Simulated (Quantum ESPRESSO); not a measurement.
# ZrO2 (Cubic zirconia): modes at Γ and the response to a field, part 2 of 5

Which modes does ZrO2 (Cubic zirconia) have at the zone centre?

Quantum ESPRESSO 7.5; DFT PBE, scalar-relativistic, plane waves, GBRV ultrasoft pseudopotentials.

So far. Step 2 (A first look): A gap of 3.4 eV opens on this mesh, so the crystal is taken as an insulator; the start stands at 6.7 GPa. Step 4 (Self-consistent run for the response): The cell stands at -0.18 GPa, close enough for phonons.

The database entry behind the starting cell differs from later determinations by our own check (about 0.5 % short), so it need not match the best structure at ambient conditions.

## 5. Zone-centre response

At q = 0 one unit cell holds all displacements; symmetry groups them into irreducible representations that are solved one by one. The response to a field gives ε∞ and the Born charges, which polar modes need.

ph.in reads:

```
phonons
&INPUTPH
  prefix = 'x'
  outdir = './tmp'
  fildyn = 'g.dyn'
  tr2_ph = 1.0d-18
  epsil  = .true.
/
0.000000000000 0.000000000000 0.000000000000
```

Command:

```
> OMP_NUM_THREADS=1 mpirun -n 4 ph.x -nk 4 -in ph.in > ph.out
```

Log:

```text
[banners, grids, parts of the stress and lines that vanish by symmetry left out]
[banner, memory and clock lines left out]
Program PHONON v.7.5

     ./tmp/x.save/

     IMPORTANT: XC functional enforced from input :
     Exchange-correlation= PBE
                           (   1   4   3   4   0   0   0)
     Any further DFT definition will be discarded
     Please, verify this is what you really want

     G-vector sticks info

     Check: negative core charge=   -0.000002

     negative rho (up, down):  6.475E-02 0.000E+00
     Reading collected, re-writing distributed wavefunctions in ./tmp/

     Number and degeneracy of irreps per q-point
       N         xq(1)         xq(2)         xq(3)   N irreps
       1   0.000000000   0.000000000   0.000000000       3
        3   3   3

     Calculation of q =    0.0000000   0.0000000   0.0000000

     phonons

     bravais-lattice index     =            0
     lattice parameter (alat)  =       6.8372  a.u.
     unit-cell volume          =     226.0076 (a.u.)^3
     number of atoms/cell      =            3
     number of atomic types    =            2
     kinetic-energy cut-off    =      55.0000  Ry
     charge density cut-off    =     440.0000  Ry
     convergence threshold     =      1.0E-18
     beta                      =       0.7000
     number of iterations used =            4
     Exchange-correlation= PBE
                           (   1   4   3   4   0   0   0)

     celldm(1)=    6.83722  celldm(2)=    0.00000  celldm(3)=    0.00000
     celldm(4)=    0.00000  celldm(5)=    0.00000  celldm(6)=    0.00000

     crystal axes: (cart. coord. in units of alat)
               a(1) = ( -0.7071  0.0000  0.7071 )
               a(2) = (  0.0000  0.7071  0.7071 )
               a(3) = ( -0.7071  0.7071  0.0000 )

     reciprocal axes: (cart. coord. in units 2 pi/alat)
               b(1) = ( -0.7071 -0.7071  0.7071 )
               b(2) = (  0.7071  0.7071  0.7071 )
               b(3) = ( -0.7071  0.7071 -0.7071 )

     Atoms inside the unit cell:

     Cartesian axes

     site n.  atom      mass           positions (alat units)
        1  Zr     91.2240   tau(    1) = (    0.00000    0.00000    0.00000  )
        2  O      15.9990   tau(    2) = (   -1.06066    1.06066    1.06066  )
        3  O      15.9990   tau(    3) = (   -0.35355    0.35355    0.35355  )

     Computing dynamical matrix for
                    q = (   0.0000000   0.0000000   0.0000000 )

     49 Sym.Ops. (with q -> -q+G )

     G cutoff =  521.0167  (  35149 G-vectors)     FFT grid: ( 45, 45, 45)
     G cutoff =  260.5083  (  12387 G-vectors)  smooth grid: ( 36, 36, 36)
     number of k points=    29
                       cart. coord. in units 2pi/alat
        k(    1) = (   0.0000000   0.0000000   0.0000000), wk =   0.0039062
        k(    2) = (  -0.0883883   0.0883883  -0.0883883), wk =   0.0312500
        k(    3) = (  -0.1767767   0.1767767  -0.1767767), wk =   0.0312500
        [... further k-points left out ...]

     PseudoPot. # 1 for Zr read from file:
     ./pseudo/Zr.upf
     Pseudo is Ultrasoft + core correction, Zval = 12.0
     Using radial grid of  887 points,  6 beta functions with:
                l(1) =   0
                l(2) =   0
                l(3) =   1
                l(4) =   1
                l(5) =   2
                l(6) =   2
     Q(r) pseudized with  6 coefficients,  rinner =    1.200   1.200   1.200
                                                       1.200   1.200

     PseudoPot. # 2 for O  read from file:
     ./pseudo/O.upf
     Pseudo is Ultrasoft + core correction, Zval =  6.0
     Using radial grid of  737 points,  5 beta functions with:
                l(1) =   0
                l(2) =   0
                l(3) =   1
                l(4) =   1
                l(5) =   2
     Q(r) pseudized with  8 coefficients,  rinner =    0.900   0.900   0.900
                                                       0.900   0.900

     Mode symmetry, O_h (m-3m)  point group:

     Electric field:
     Dielectric constant
     Born effective charges as d Force / d E

     Atomic displacements:
     There are    3 irreducible representations

     Representation     1      3 modes -  To be done

     Representation     2      3 modes -  To be done

     Representation     3      3 modes -  To be done

     Alpha used in Ewald sum =   2.8000

     negative rho (up, down):  6.475E-02 0.000E+00

     Electric Fields Calculation

      iter #   1   av.it.:   7.3
      thresh= 1.000E-02 alpha_mix =  0.700 |ddv_scf|^2 =  2.301E-08

      iter #   2   av.it.:  12.9
      thresh= 1.517E-05 alpha_mix =  0.700 |ddv_scf|^2 =  1.234E-09

      iter #   3   av.it.:  12.4
      thresh= 3.513E-06 alpha_mix =  0.700 |ddv_scf|^2 =  1.373E-10

      iter #   4   av.it.:  12.4
      thresh= 1.172E-06 alpha_mix =  0.700 |ddv_scf|^2 =  4.801E-12

      iter #   5   av.it.:  12.2
      thresh= 2.191E-07 alpha_mix =  0.700 |ddv_scf|^2 =  5.959E-14

      iter #   6   av.it.:  13.0
      thresh= 2.441E-08 alpha_mix =  0.700 |ddv_scf|^2 =  4.015E-16

      iter #   7   av.it.:  11.9
      thresh= 2.004E-09 alpha_mix =  0.700 |ddv_scf|^2 =  4.167E-17

      iter #   8   av.it.:  12.2
      thresh= 6.455E-10 alpha_mix =  0.700 |ddv_scf|^2 =  1.568E-19

     End of electric fields calculation

          Dielectric constant in cartesian axis

          (       5.805539094      -0.000000000       0.000000000 )
          (      -0.000000000       5.805539094       0.000000000 )
          (       0.000000000       0.000000000       5.805539094 )

          Effective charges (d Force / dE) in cartesian axis without acoustic sum rule applied (asr)

           atom    1  Zr    Mean Z*:        5.75240
      Ex  (        5.75240       -0.00000        0.00000 )
      Ey  (       -0.00000        5.75240        0.00000 )
      Ez  (       -0.00000        0.00000        5.75240 )
           atom    2  O     Mean Z*:       -2.87553
      Ex  (       -2.87553       -0.00000        0.00000 )
      Ey  (       -0.00000       -2.87553        0.00000 )
      Ez  (        0.00000        0.00000       -2.87553 )
           atom    3  O     Mean Z*:       -2.87553
      Ex  (       -2.87553       -0.00000       -0.00000 )
      Ey  (       -0.00000       -2.87553        0.00000 )
      Ez  (       -0.00000        0.00000       -2.87553 )

          Effective charges Sum: Mean:        0.00135
              0.00135       -0.00000       -0.00000
             -0.00000        0.00135        0.00000
             -0.00000        0.00000        0.00135

          Effective charges (d Force / dE) in cartesian axis with asr applied:
           atom    1  Zr    Mean Z*:        5.75195
      E*x (        5.75195        0.00000        0.00000 )
      E*y (       -0.00000        5.75195       -0.00000 )
      E*z (        0.00000       -0.00000        5.75195 )
           atom    2  O     Mean Z*:       -2.87597
      E*x (       -2.87597        0.00000        0.00000 )
      E*y (        0.00000       -2.87597        0.00000 )
      E*z (        0.00000        0.00000       -2.87597 )
           atom    3  O     Mean Z*:       -2.87597
      E*x (       -2.87597       -0.00000       -0.00000 )
      E*y (       -0.00000       -2.87597       -0.00000 )
      E*z (       -0.00000        0.00000       -2.87597 )

     Representation #   1 modes #   1   2   3

     Self-consistent Calculation

      iter #   1   av.it.:   7.1
      thresh= 1.000E-02 alpha_mix =  0.700 |ddv_scf|^2 =  7.173E-07

      iter #   2   av.it.:  12.9
      thresh= 8.470E-05 alpha_mix =  0.700 |ddv_scf|^2 =  1.791E-08

      iter #   3   av.it.:  12.8
      thresh= 1.338E-05 alpha_mix =  0.700 |ddv_scf|^2 =  1.770E-11

      iter #   4   av.it.:  12.8
      thresh= 4.207E-07 alpha_mix =  0.700 |ddv_scf|^2 =  4.939E-13

      iter #   5   av.it.:  12.0
      thresh= 7.028E-08 alpha_mix =  0.700 |ddv_scf|^2 =  1.129E-15

      iter #   6   av.it.:  12.2
      thresh= 3.360E-09 alpha_mix =  0.700 |ddv_scf|^2 =  5.541E-17

[...]
End of self-consistent calculation

     Convergence has been achieved

     Representation #   2 modes #   4   5   6

     Self-consistent Calculation

[...]
End of self-consistent calculation

     Convergence has been achieved

     Representation #   3 modes #   7   8   9

     Self-consistent Calculation

[...]
iter #   2   av.it.:  13.1
      thresh= 8.593E-05 alpha_mix =  0.700 |ddv_scf|^2 =  4.468E-08

      iter #   3   av.it.:  13.1
      thresh= 2.114E-05 alpha_mix =  0.700 |ddv_scf|^2 =  3.454E-10

      iter #   4   av.it.:  13.2
      thresh= 1.859E-06 alpha_mix =  0.700 |ddv_scf|^2 =  1.479E-12

      iter #   5   av.it.:  12.8
      thresh= 1.216E-07 alpha_mix =  0.700 |ddv_scf|^2 =  2.670E-14

      iter #   6   av.it.:  12.9
      thresh= 1.634E-08 alpha_mix =  0.700 |ddv_scf|^2 =  7.438E-16

      iter #   7   av.it.:  12.8
      thresh= 2.727E-09 alpha_mix =  0.700 |ddv_scf|^2 =  7.103E-18

      iter #   8   av.it.:  12.8
      thresh= 2.665E-10 alpha_mix =  0.700 |ddv_scf|^2 =  3.227E-19

     End of self-consistent calculation

     Convergence has been achieved

     Number of q in the star =    1
     List of q in the star:
          1   0.000000000   0.000000000   0.000000000

          Dielectric constant in cartesian axis

          (       5.805539094      -0.000000000       0.000000000 )
          (      -0.000000000       5.805539094       0.000000000 )
          (       0.000000000       0.000000000       5.805539094 )

          Effective charges (d Force / dE) in cartesian axis without acoustic sum rule applied (asr)

           atom    1  Zr    Mean Z*:        5.75240
      Ex  (        5.75240       -0.00000        0.00000 )
      Ey  (       -0.00000        5.75240        0.00000 )
      Ez  (       -0.00000        0.00000        5.75240 )
           atom    2  O     Mean Z*:       -2.87553
      Ex  (       -2.87553       -0.00000        0.00000 )
      Ey  (       -0.00000       -2.87553        0.00000 )
      Ez  (        0.00000        0.00000       -2.87553 )
           atom    3  O     Mean Z*:       -2.87553
      Ex  (       -2.87553       -0.00000       -0.00000 )
      Ey  (       -0.00000       -2.87553        0.00000 )
      Ez  (       -0.00000        0.00000       -2.87553 )

          Effective charges Sum: Mean:        0.00135
              0.00135       -0.00000       -0.00000
             -0.00000        0.00135        0.00000
             -0.00000        0.00000        0.00135

          Effective charges (d Force / dE) in cartesian axis with asr applied:
           atom    1  Zr    Mean Z*:        5.75195
      E*x (        5.75195        0.00000        0.00000 )
      E*y (       -0.00000        5.75195       -0.00000 )
      E*z (        0.00000       -0.00000        5.75195 )
           atom    2  O     Mean Z*:       -2.87597
      E*x (       -2.87597        0.00000        0.00000 )
      E*y (        0.00000       -2.87597        0.00000 )
      E*z (        0.00000        0.00000       -2.87597 )
           atom    3  O     Mean Z*:       -2.87597
      E*x (       -2.87597       -0.00000       -0.00000 )
      E*y (       -0.00000       -2.87597       -0.00000 )
      E*z (       -0.00000        0.00000       -2.87597 )

     Diagonalizing the dynamical matrix

     q = (    0.000000000   0.000000000   0.000000000 )

 **************************************************************************
     freq (    1) =       0.029861 [THz] =       0.996047 [cm-1]
     freq (    2) =       0.029861 [THz] =       0.996047 [cm-1]
     freq (    3) =       0.029861 [THz] =       0.996047 [cm-1]
     freq (    4) =       6.542713 [THz] =     218.241406 [cm-1]
     freq (    5) =       6.542713 [THz] =     218.241406 [cm-1]
     freq (    6) =       6.542713 [THz] =     218.241406 [cm-1]
     freq (    7) =      16.490152 [THz] =     550.052262 [cm-1]
     freq (    8) =      16.490152 [THz] =     550.052262 [cm-1]
     freq (    9) =      16.490152 [THz] =     550.052262 [cm-1]
 **************************************************************************

     Mode symmetry, O_h (m-3m)  point group:

     freq (   1-   3) =          1.0  [cm-1]   --> T_1u G_15  G_4- I
     freq (   4-   6) =        218.2  [cm-1]   --> T_1u G_15  G_4- I
     freq (   7-   9) =        550.1  [cm-1]   --> T_2g G_25' G_5+ R
```

Elapsed: 2.1 min, on 4 MPI ranks of Arm Neoverse V2, shared host; 8.4 min of CPU time.

Numbers from this step:

```yaml
miss_of_the_charge_sum_rule: 0.001340 e
largest_acoustic_frequency_at_the_zone_centre_before_the_sum_rule: 1 cm⁻¹
highest_optical_zone_centre_mode_no_lo_to_term: 550.0 cm⁻¹
lowest_optical_zone_centre_mode: 218.2 cm⁻¹
mean_high_frequency_dielectric_constant: 5.806
largest_born_charge_in_size_third_of_the_trace: 5.752 e
```

Born charge (rows field, columns displacement), before the sum rule (e), principal values of the symmetric part by kind of site:

```csv
atom,atoms with these values,low,middle,high,mean
Zr1,1,5.75,5.75,5.75,5.75
O2,2,-2.88,-2.88,-2.88,-2.88
```

In full for O2:

```
-2.88  0.00  0.00
 0.00 -2.88  0.00
 0.00  0.00 -2.88
```

High-frequency dielectric tensor:

```
5.81 0.00 0.00
0.00 5.81 0.00
0.00 0.00 5.81
```

The acoustic modes at Γ come out as far as 1.0 cm⁻¹ from zero, where they should vanish, a small numerical error; the Born charges miss their sum rule by 0.0013 e, which is good.

## 6. Zone-centre analysis

A rigid shift of the crystal must cost nothing, but grids and finite bases break this; the acoustic sum rule is imposed before the matrix is diagonalised again. With Born charges the intensities follow, and the static dielectric tensor.

dynmat.in reads:

```
&INPUT
  fildyn = 'g.dyn'
  asr    = 'simple'
  fileig = 'dynmat.eig'
  lperm  = .true.
/
```

Command:

```
> dynmat.x -in dynmat.in > dynmat.out
```

Log:

```text
[banner, memory and clock lines left out]
Program DYNMAT v.7.5

     Reading Dynamical Matrix from file g.dyn
     ...Force constants read
     ...epsilon and Z* read
     A direction for q was not specified:TO-LO splitting will be absent

     Polarizability (A^3 units)
     multiply by 0.384342 for Clausius-Mossotti correction
        12.807332   -0.000000    0.000000
        -0.000000   12.807332    0.000000
         0.000000    0.000000   12.807332

     IR activities are in (D/A)^2/amu units

# mode   [cm-1]    [THz]      IR
    1      0.00    0.0000    0.0000
    2      0.00    0.0000    0.0000
    3      0.00    0.0000    0.0000
    4    218.24    6.5427   32.2222
    5    218.24    6.5427   32.2222
    6    218.24    6.5427   32.2222
    7    550.05   16.4902    0.0000
    8    550.05   16.4902    0.0000
    9    550.05   16.4902    0.0000

Electronic dielectric permittivity tensor (relative, adimensional)
         5.805539   -0.000000    0.000000
        -0.000000    5.805539    0.000000
         0.000000    0.000000    5.805539

 ... with zone-center polar mode contributions
        48.888313   -0.000000    0.000000
        -0.000000   48.888313   -0.000000
         0.000000   -0.000000   48.888313

[end of the log left out, with the tail of the file of modes that dynmat.x writes under the same name]
```

Wall time 0.47 s (1 thread).

Numbers from this step:

| Item | Value |
| --- | --- |
| mean static dielectric constant | 48.89 |

Unit eigenvectors of the mass-weighted matrix after the sum rule; no LO-TO term. The modes at Γ (shares of kinetic energy by element, %):

```csv
mode,frequency (cm⁻¹),symmetry,Zr %,O %
1,0.0,acoustic,74,26
2,0.0,acoustic,74,26
3,0.0,acoustic,74,26
4,218.2,T1u,26,74
5,218.2,T1u,26,74
6,218.2,T1u,26,74
7,550.0,T2g,0,100
8,550.0,T2g,0,100
9,550.0,T2g,0,100
```

Displacements in mode 6 (218.2 cm⁻¹), the largest set to 1:
```
Zr1  0.01 -0.05 -0.35
O2  -0.02  0.13  1.00
O3  -0.02  0.13  1.00
```

Displacements in mode 8 (550.0 cm⁻¹), the largest set to 1:
```
Zr1  0.00  0.00  0.00
O2   0.00  0.00  1.00
O3   0.00  0.00 -1.00
```

Degenerate modes summed, no LO-TO term. Infrared lines, with heights relative to the strongest:

```csv
position (cm⁻¹),lines merged,label,"IR intensity, relative"
218,3,T1u,100
550,3,T2g,0.0
```

Static dielectric tensor (ions relaxed, fixed cell):

```
48.89  0.00  0.00
 0.00 48.89  0.00
 0.00  0.00 48.89
```

The rule moves no optical mode by more than 0.1 cm⁻¹.

(Continued in part 3 of 5.)

[Host names and launcher messages were left out of these logs when they were recorded.]

[Logs are printed without paths, hosts, clocks, repeated set-up lines and the standing remarks that a program may print on its own settings, such as how far it seeks lower states.]

[Hosts, paths, dates, database ids (printed as entryN), source tags and the programs' standing remarks are cut or masked in the printed files.]
